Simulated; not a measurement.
## V_N (−1) in a 72-atom cell of AlN (P6_3mc)

Wanted: the geometry of V_N at charge −1 in AlN (P6_3mc), and the states that it brings. We take a cell of 72 host atoms with 1 N taken out.

Program: an electronic-structure code. Level of theory: plane-wave PAW DFT, r2SCAN; relaxation and single points of a defect supercell at fixed charge in a uniform background. Results are calculated unless marked as measured.

## 1. Set-up

The cell holds 71 atoms: 36 Al and 35 N. Cell: a = 9.320 Å, b = 9.320 Å, c = 9.956 Å, α = 90.0°, β = 90.0°, γ = 120.0°. It derives from AlN (space group P6_3mc). Nearest the centre at fractional (0.556, 0.444, 0.440): Al26 at 1.89 Å, Al57 at 1.89 Å, Al34 at 1.89 Å, Al33 at 1.90 Å, N32 at 3.07 Å, N63 at 3.07 Å, N39 at 3.07 Å, N28 at 3.07 Å. The cell carries charge −1.

As a file:

```xyz
71
Lattice="9.3196 0.0000 0.0000 -4.6598 8.0710 0.0000 0.0000 0.0000 9.9565" Properties=species:S:1:pos:R:3 pbc="T T T"
Al    1.5533    0.8968    2.4852
Al    0.0000    1.7936    4.9743
N     1.5533    0.8968    4.3848
N     0.0000    1.7936    1.8957
Al    1.5533    0.8968    7.4634
Al    0.0000    1.7936    9.9525
N     1.5533    0.8968    9.3631
N     0.0000    1.7936    6.8739
Al    0.0000    3.5871    2.4852
Al   -1.5533    4.4839    4.9743
N     0.0000    3.5871    4.3848
N    -1.5533    4.4839    1.8957
Al    0.0000    3.5871    7.4634
Al   -1.5533    4.4839    9.9525
N     0.0000    3.5871    9.3631
N    -1.5533    4.4839    6.8739
Al   -1.5533    6.2774    2.4852
Al   -3.1065    7.1742    4.9743
N    -1.5533    6.2774    4.3848
N    -3.1065    7.1742    1.8957
Al   -1.5533    6.2774    7.4634
Al   -3.1065    7.1742    9.9525
N    -1.5533    6.2774    9.3631
N    -3.1065    7.1742    6.8739
Al    4.6598    0.8968    2.4852
Al    3.1065    1.7936    4.9743
N     4.6598    0.8968    4.3848
N     3.1065    1.7936    1.8957
Al    4.6598    0.8968    7.4634
Al    3.1065    1.7936    9.9525
N     4.6598    0.8968    9.3631
N     3.1065    1.7936    6.8739
Al    3.1065    3.5871    2.4852
Al    1.5533    4.4839    4.9743
N     1.5533    4.4839    1.8957
Al    3.1065    3.5871    7.4634
Al    1.5533    4.4839    9.9525
N     3.1065    3.5871    9.3631
N     1.5533    4.4839    6.8739
Al    1.5533    6.2774    2.4852
Al    0.0000    7.1742    4.9743
N     1.5533    6.2774    4.3848
N     0.0000    7.1742    1.8957
Al    1.5533    6.2774    7.4634
Al    0.0000    7.1742    9.9525
N     1.5533    6.2774    9.3631
N     0.0000    7.1742    6.8739
Al    7.7663    0.8968    2.4852
Al    6.2130    1.7936    4.9743
N     7.7663    0.8968    4.3848
N     6.2130    1.7936    1.8957
Al    7.7663    0.8968    7.4634
Al    6.2130    1.7936    9.9525
N     7.7663    0.8968    9.3631
N     6.2130    1.7936    6.8739
Al    6.2130    3.5871    2.4852
Al    4.6598    4.4839    4.9743
N     6.2130    3.5871    4.3848
N     4.6598    4.4839    1.8957
Al    6.2130    3.5871    7.4634
Al    4.6598    4.4839    9.9525
N     6.2130    3.5871    9.3631
N     4.6598    4.4839    6.8739
Al    4.6598    6.2774    2.4852
Al    3.1065    7.1742    4.9743
N     4.6598    6.2774    4.3848
N     3.1065    7.1742    1.8957
Al    4.6598    6.2774    7.4634
Al    3.1065    7.1742    9.9525
N     4.6598    6.2774    9.3631
N     3.1065    7.1742    6.8739
```

Known beforehand: the electronic dielectric constant, (4.49, 4.49, 4.72), and the static one, (8.15, 8.15, 9.65), computed on the host (DFPT, PBEsol, on the r2SCAN cell), and a cell off the functional's own equilibrium shifts the ionic part.

The cell's shortest repeat is 9.3 Å.

## 2. Relaxing the atoms, r2SCAN

Random displacements of about 0.05 Å break the site symmetry at the start, so that the relaxation can reach a distorted minimum if there is one. Forces are taken at one point at (¼, ¼, ¼). The cell holds 1 electron more than the neutral one, with a uniform background that keeps it neutral on the whole.

qm1.relax/input.yaml reads:

```yaml
crystal:
  lattice:
    - [9.31956554, 9.0e-08, 0.0]
    - [-4.65978284, 8.07098046, 0.0]
    - [0.0, 0.0, 9.95647772]
  atoms:
    - { symbol: Al, position: [0.22222222, 0.11111111, 0.24960167] }
    - { symbol: Al, position: [0.11111111, 0.22222222, 0.49960167] }
    - { symbol: "N", position: [0.22222222, 0.11111111, 0.44039833] }
    - { symbol: "N", position: [0.11111111, 0.22222222, 0.19039833] }
    - { symbol: Al, position: [0.22222222, 0.11111111, 0.74960167] }
    - { symbol: Al, position: [0.11111111, 0.22222222, 0.99960167] }
    - { symbol: "N", position: [0.22222222, 0.11111111, 0.94039833] }
    - { symbol: "N", position: [0.11111111, 0.22222222, 0.69039833] }
    - { symbol: Al, position: [0.22222222, 0.44444444, 0.24960167] }
    - { symbol: Al, position: [0.11111111, 0.55555556, 0.49960167] }
    - { symbol: "N", position: [0.22222222, 0.44444444, 0.44039833] }
    - { symbol: "N", position: [0.11111111, 0.55555556, 0.19039833] }
    - { symbol: Al, position: [0.22222222, 0.44444444, 0.74960167] }
    - { symbol: Al, position: [0.11111111, 0.55555556, 0.99960167] }
    - { symbol: "N", position: [0.22222222, 0.44444444, 0.94039833] }
    - { symbol: "N", position: [0.11111111, 0.55555556, 0.69039833] }
    - { symbol: Al, position: [0.22222222, 0.77777778, 0.24960167] }
    - { symbol: Al, position: [0.11111111, 0.88888889, 0.49960167] }
    - { symbol: "N", position: [0.22222222, 0.77777778, 0.44039833] }
    - { symbol: "N", position: [0.11111111, 0.88888889, 0.19039833] }
    - { symbol: Al, position: [0.22222222, 0.77777778, 0.74960167] }
    - { symbol: Al, position: [0.11111111, 0.88888889, 0.99960167] }
    - { symbol: "N", position: [0.22222222, 0.77777778, 0.94039833] }
    - { symbol: "N", position: [0.11111111, 0.88888889, 0.69039833] }
    - { symbol: Al, position: [0.55555556, 0.11111111, 0.24960167] }
    - { symbol: Al, position: [0.44444444, 0.22222222, 0.49960167] }
    - { symbol: "N", position: [0.55555556, 0.11111111, 0.44039833] }
    - { symbol: "N", position: [0.44444444, 0.22222222, 0.19039833] }
    - { symbol: Al, position: [0.55555556, 0.11111111, 0.74960167] }
    - { symbol: Al, position: [0.44444444, 0.22222222, 0.99960167] }
    - { symbol: "N", position: [0.55555556, 0.11111111, 0.94039833] }
    - { symbol: "N", position: [0.44444444, 0.22222222, 0.69039833] }
    - { symbol: Al, position: [0.55555556, 0.44444444, 0.24960167] }
    - { symbol: Al, position: [0.44444444, 0.55555556, 0.49960167] }
    - { symbol: "N", position: [0.44444444, 0.55555556, 0.19039833] }
    - { symbol: Al, position: [0.55555556, 0.44444444, 0.74960167] }
    - { symbol: Al, position: [0.44444444, 0.55555556, 0.99960167] }
    - { symbol: "N", position: [0.55555556, 0.44444444, 0.94039833] }
    - { symbol: "N", position: [0.44444444, 0.55555556, 0.69039833] }
    - { symbol: Al, position: [0.55555556, 0.77777778, 0.24960167] }
    - { symbol: Al, position: [0.44444444, 0.88888889, 0.49960167] }
    - { symbol: "N", position: [0.55555556, 0.77777778, 0.44039833] }
    - { symbol: "N", position: [0.44444444, 0.88888889, 0.19039833] }
    - { symbol: Al, position: [0.55555556, 0.77777778, 0.74960167] }
    - { symbol: Al, position: [0.44444444, 0.88888889, 0.99960167] }
    - { symbol: "N", position: [0.55555556, 0.77777778, 0.94039833] }
    - { symbol: "N", position: [0.44444444, 0.88888889, 0.69039833] }
    - { symbol: Al, position: [0.88888889, 0.11111111, 0.24960167] }
    - { symbol: Al, position: [0.77777778, 0.22222222, 0.49960167] }
    - { symbol: "N", position: [0.88888889, 0.11111111, 0.44039833] }
    - { symbol: "N", position: [0.77777778, 0.22222222, 0.19039833] }
    - { symbol: Al, position: [0.88888889, 0.11111111, 0.74960167] }
    - { symbol: Al, position: [0.77777778, 0.22222222, 0.99960167] }
    - { symbol: "N", position: [0.88888889, 0.11111111, 0.94039833] }
    - { symbol: "N", position: [0.77777778, 0.22222222, 0.69039833] }
    - { symbol: Al, position: [0.88888889, 0.44444444, 0.24960167] }
    - { symbol: Al, position: [0.77777778, 0.55555556, 0.49960167] }
    - { symbol: "N", position: [0.88888889, 0.44444444, 0.44039833] }
    - { symbol: "N", position: [0.77777778, 0.55555556, 0.19039833] }
    - { symbol: Al, position: [0.88888889, 0.44444444, 0.74960167] }
    - { symbol: Al, position: [0.77777778, 0.55555556, 0.99960167] }
    - { symbol: "N", position: [0.88888889, 0.44444444, 0.94039833] }
    - { symbol: "N", position: [0.77777778, 0.55555556, 0.69039833] }
    - { symbol: Al, position: [0.88888889, 0.77777778, 0.24960167] }
    - { symbol: Al, position: [0.77777778, 0.88888889, 0.49960167] }
    - { symbol: "N", position: [0.88888889, 0.77777778, 0.44039833] }
    - { symbol: "N", position: [0.77777778, 0.88888889, 0.19039833] }
    - { symbol: Al, position: [0.88888889, 0.77777778, 0.74960167] }
    - { symbol: Al, position: [0.77777778, 0.88888889, 0.99960167] }
    - { symbol: "N", position: [0.88888889, 0.77777778, 0.94039833] }
    - { symbol: "N", position: [0.77777778, 0.88888889, 0.69039833] }
  host:
    repeats: [3, 3, 2]
    atoms:
      - { symbol: Al, position: [0.66666667, 0.33333333, 0.49920333] }
      - { symbol: Al, position: [0.33333333, 0.66666667, 0.99920333] }
      - { symbol: "N", position: [0.66666667, 0.33333333, 0.88079667] }
      - { symbol: "N", position: [0.33333333, 0.66666667, 0.38079667] }
total_charge: -1
basis:
  ecutwfc: 500
  xc_grid: 2
hamiltonian:
  xc: r2scan
  pseudopotentials: { kind: paw, paw: { folder: soft_1 } }
kpoints:
  mp_grid: { grid: [1, 1, 1], shift: [0.25, 0.25, 0.25] }
scf:
  occupations: { method: fixed }
  max_iter: 60
output:
  forces: true
  charged_corrections:
    epsilon: [4.49, 4.49, 4.72]
    static_epsilon: [8.15, 8.15, 9.65]
    defect_position: [0.555556, 0.444444, 0.440398]
relax:
  f_tol: 0.02
  max_steps: 80
  random_displacement: { amplitude: 0.05, seed: 6716 }
checkpoint:
  write: "../qm1.relax.run"
  compress: false
  write_wavefunctions: true
  write_every: 100000
```

Command:

```console
$ dft run input.yaml --threads 4 --pin off --max-ram 7536MiB --backend cpu --events-out ev --progress --plain --runs-dir out
```

Numbers of over 12 decimals in the logs are rounded to 6 here.

Output:

```text
[... repeated set-up lines and file paths are left out, and long positions are rounded to six places ...]
Engine: dft, x86_64-unknown-linux-gnu
Pseudopotentials: kind: paw
Pseudopotential: Al, paw, valence charge 3, recommended cutoff 500 eV (meta_gga), soft_1/Al.paw
Pseudopotential: N, paw, valence charge 5, recommended cutoff 500 eV (meta_gga), soft_1/N.paw
Functional definition: r2SCAN
  parameter k0 = 0.174
  parameter k1 = 0.065
  parameter a1 = 4.9479
  exchange = r2scan_x(k0 = k0, k1 = k1, a1 = a1)
  correlation = r2scan_c
Crystal: 71 atoms, lattice volume = 748.907 Å³
Basis set: ecut = 500 eV, 18913 PW (Γ), exchange–correlation on 144×144×150 points (8 copies of the dense FFT grid, shifted against one another)
Bands: 213, of which v1, the nominal top of the filled ones, is band 142 counted from 1 (141 counted from 0)
Symmetry: 1 space group operations
k-points: 1
Non-local potential: Al, projectors of the file, l = 0: 2, l = 1: 2, l = 2: 1
Non-local potential: N, projectors of the file, l = 0: 2, l = 1: 2, l = 2: 1
PAW form: soft (Blöchl's): semilocal exchange-correlation on the pseudo side does not see the compensation charge
PAW frozen core: Al, regenerated for the run's functional (the file was generated under x = pbe(κ = 0.804, μ = 0.219515), c = pbe(β = 0.066725))
PAW frozen core: N, regenerated for the run's functional (the file was generated under x = pbe(κ = 0.804, μ = 0.219515), c = pbe(β = 0.066725))
PAW one-centre angular grid: Al, 302 points (default); XC on 160 Gauss nodes
PAW one-centre angular grid: N, 302 points (default); XC on 160 Gauss nodes
Initial density: superposition of atomic densities (chi_scale 0.1, normalization cell, long waves kept (reshape's long-wave potential 0.20 eV rms))
Initial wavefunctions: pseudopotential atomic-orbital guess
Functional: x = r2scan, c = r2scan; τ floored in thin density (d = 2e-4 eV/Å³)
SCF iter   1: F=—  HF=-33053.994044 eV  |F-HF|=—  |Δ(HF+E_count)|=         —  Δρ=1.29e-1  dr2=1.54e2  dr2_τ=1.85e1  ethr=3.10e-3  ⟨swp⟩=5.0  Hψ=730  notcnv=0  defer=69
preconditioner: auto → Resta (q_TF=auto, 2.321 Å⁻¹)  ε∞=3.3  [insulator: Δε(μ)=0.092 eV  Ē_g=15.064 eV  n_scr=144 (ndim 8)  ℏωp=22.9 eV  f_vac=0.000  ε∞_Penn≈3.3]
SCF iter   2: F=—  HF=-33017.411937 eV  |F-HF|=—  |Δ(HF+E_count)|=    3.66e1  Δρ=4.65e-2  dr2=1.19e1  dr2_τ=3.47e0  ethr=3.10e-3  ⟨swp⟩=4.0  Hψ=461  notcnv=0  defer=69
SCF iter   3: F=—  HF=-33021.021417 eV  |F-HF|=—  |Δ(HF+E_count)|=    3.61e0  Δρ=2.53e-2  dr2=4.17e0  dr2_τ=1.75e-1  ethr=3.10e-3  ⟨swp⟩=3.0  Hψ=334  notcnv=0  defer=69
SCF iter   4: F=—  HF=-33021.366113 eV  |F-HF|=—  |Δ(HF+E_count)|=   3.45e-1  Δρ=1.28e-2  dr2=2.12e0  dr2_τ=8.47e-2  ethr=1.47e-3  ⟨swp⟩=4.0  Hψ=268  notcnv=0  defer=69
SCF iter   5: F=—  HF=-33021.134422 eV  |F-HF|=—  |Δ(HF+E_count)|=   2.32e-1  Δρ=5.78e-3  dr2=5.49e-1  dr2_τ=3.08e-3  ethr=7.47e-4  ⟨swp⟩=2.0  Hψ=224  notcnv=0  defer=69
SCF iter   6: F=—  HF=-33021.189192 eV  |F-HF|=—  |Δ(HF+E_count)|=   5.48e-2  Δρ=7.00e-3  dr2=7.93e-1  dr2_τ=5.98e-3  ethr=1.93e-4  ⟨swp⟩=2.0  Hψ=150  notcnv=0  defer=69
SCF iter   7: F=—  HF=-33021.156100 eV  |F-HF|=—  |Δ(HF+E_count)|=   3.31e-2  Δρ=5.92e-3  dr2=5.88e-1  dr2_τ=1.30e-3  ethr=1.93e-4  ⟨swp⟩=2.0  Hψ=148  notcnv=0  defer=67
SCF iter   8: F=—  HF=-33021.135472 eV  |F-HF|=—  |Δ(HF+E_count)|=   2.06e-2  Δρ=5.60e-3  dr2=5.19e-1  dr2_τ=1.69e-3  ethr=1.93e-4  ⟨swp⟩=1.0  Hψ=146  notcnv=0  defer=67
SCF iter   9: F=—  HF=-33021.166260 eV  |F-HF|=—  |Δ(HF+E_count)|=   3.08e-2  Δρ=6.96e-3  dr2=8.11e-1  dr2_τ=3.85e-3  ethr=1.83e-4  ⟨swp⟩=2.0  Hψ=147  notcnv=0  defer=67
SCF iter  10: F=—  HF=-33021.139372 eV  |F-HF|=—  |Δ(HF+E_count)|=   2.69e-2  Δρ=6.38e-3  dr2=6.73e-1  dr2_τ=1.21e-3  ethr=1.83e-4  ⟨swp⟩=2.0  Hψ=148  notcnv=0  defer=67
[...]
SCF iter  51: F=—  HF=-33021.125398 eV  |F-HF|=—  |Δ(HF+E_count)|=   5.69e-4  Δρ=2.53e-3  dr2=1.07e-1  dr2_τ=8.83e-4  ethr=2.69e-5  ⟨swp⟩=2.0  Hψ=147  notcnv=0  defer=67
SCF iter  52: F=—  HF=-33021.126563 eV  |F-HF|=—  |Δ(HF+E_count)|=   1.16e-3  Δρ=5.28e-3  dr2=4.63e-1  dr2_τ=3.17e-3  ethr=2.69e-5  ⟨swp⟩=2.0  Hψ=148  notcnv=0  defer=67  recentre
SCF iter  53: F=—  HF=-33021.126286 eV  |F-HF|=—  |Δ(HF+E_count)|=   2.77e-4  Δρ=4.40e-3  dr2=3.19e-1  dr2_τ=1.88e-3  ethr=2.69e-5  ⟨swp⟩=1.0  Hψ=146  notcnv=0  defer=67
SCF iter  54: F=—  HF=-33021.125469 eV  |F-HF|=—  |Δ(HF+E_count)|=   8.17e-4  Δρ=1.62e-3  dr2=4.39e-2  dr2_τ=3.82e-4  ethr=2.69e-5  ⟨swp⟩=2.0  Hψ=148  notcnv=0  defer=67
SCF iter  55: F=—  HF=-33021.126014 eV  |F-HF|=—  |Δ(HF+E_count)|=   5.45e-4  Δρ=4.07e-3  dr2=2.74e-1  dr2_τ=1.48e-3  ethr=1.55e-5  ⟨swp⟩=2.0  Hψ=148  notcnv=0  defer=67  recentre
SCF iter  56: F=—  HF=-33021.125823 eV  |F-HF|=—  |Δ(HF+E_count)|=   1.91e-4  Δρ=3.08e-3  dr2=1.55e-1  dr2_τ=7.91e-4  ethr=1.55e-5  ⟨swp⟩=1.0  Hψ=146  notcnv=0  defer=67
SCF iter  57: F=—  HF=-33021.125368 eV  |F-HF|=—  |Δ(HF+E_count)|=   4.55e-4  Δρ=2.08e-3  dr2=7.24e-2  dr2_τ=6.06e-4  ethr=1.55e-5  ⟨swp⟩=2.0  Hψ=148  notcnv=0  defer=67
SCF iter  58: F=—  HF=-33021.125900 eV  |F-HF|=—  |Δ(HF+E_count)|=   5.32e-4  Δρ=5.13e-3  dr2=4.38e-1  dr2_τ=2.79e-3  ethr=1.55e-5  ⟨swp⟩=1.0  Hψ=365  notcnv=0  recentre
SCF iter  59: F=—  HF=-33021.125577 eV  |F-HF|=—  |Δ(HF+E_count)|=   3.23e-4  Δρ=4.19e-3  dr2=2.91e-1  dr2_τ=1.62e-3  ethr=1.55e-5  ⟨swp⟩=1.0  Hψ=363  notcnv=0
SCF iter  60: F=—  HF=-33021.125083 eV  |F-HF|=—  |Δ(HF+E_count)|=   4.94e-4  Δρ=1.28e-3  dr2=2.76e-2  dr2_τ=1.54e-4  ethr=1.55e-5  ⟨swp⟩=1.0  Hψ=365  notcnv=0
Error: did not converge after 60 iterations: dr2 = 2.76e-2 (threshold 1.00e-5), under the density mixer `msr1`, which `scf.mixing.algorithm: auto` chose by the deck's other keys (type `scf.mixing.algorithm: msr1` to keep it); [...]
```

Wall time 74 s (4 threads of Intel Xeon Platinum 8259CL at 2.50GHz (Skylake/Cascade Lake), shared host); peak memory 1.5 GiB.

Residual by cycle:

cycle, log10 residual and a bar from the least value:
```
        1        2.2 ##############################
        6       -0.1 ############
       12       -0.5 #########
       17       -0.5 ########
       22       -0.5 #########
       28       -0.4 ##########
       33       -0.6 #######
       39       -0.7 #######
       44       -0.5 #########
       49       -0.4 #########
       55       -0.6 ########
       60       -1.6
```

The run stopped without converging, so none of its numbers is a property of the system.

After 60 cycles the residual stands at 0.028, against 0.16 at cycle 31 and a least value of 0.028. The cap of 60 cycles in the input ended the loop.

The program's message: “Error: did not converge after 60 iterations: dr2 = 2.76e-2 (threshold 1.00e-5), under the density mixer `msr1`, which `scf.mixing.algorithm: auto` chose by the deck's other keys (type `scf.mixing.algo …”

(Continued in part 2 of 3.)

[Logs are printed without paths, hosts, clocks, repeated set-up lines and the standing remarks that a program may print on its own settings, such as how far it seeks lower states.]

[Hosts, paths, dates, database ids (printed as entryN), source tags and the programs' standing remarks are cut or masked in the printed files.]

[A defect's name tells the site on which it was built; relaxed atoms can leave that site.]

[For some hosts the program warned that the k-mesh of the response run may be too coarse for force constants and the static dielectric constant; such warnings are not shown here.]
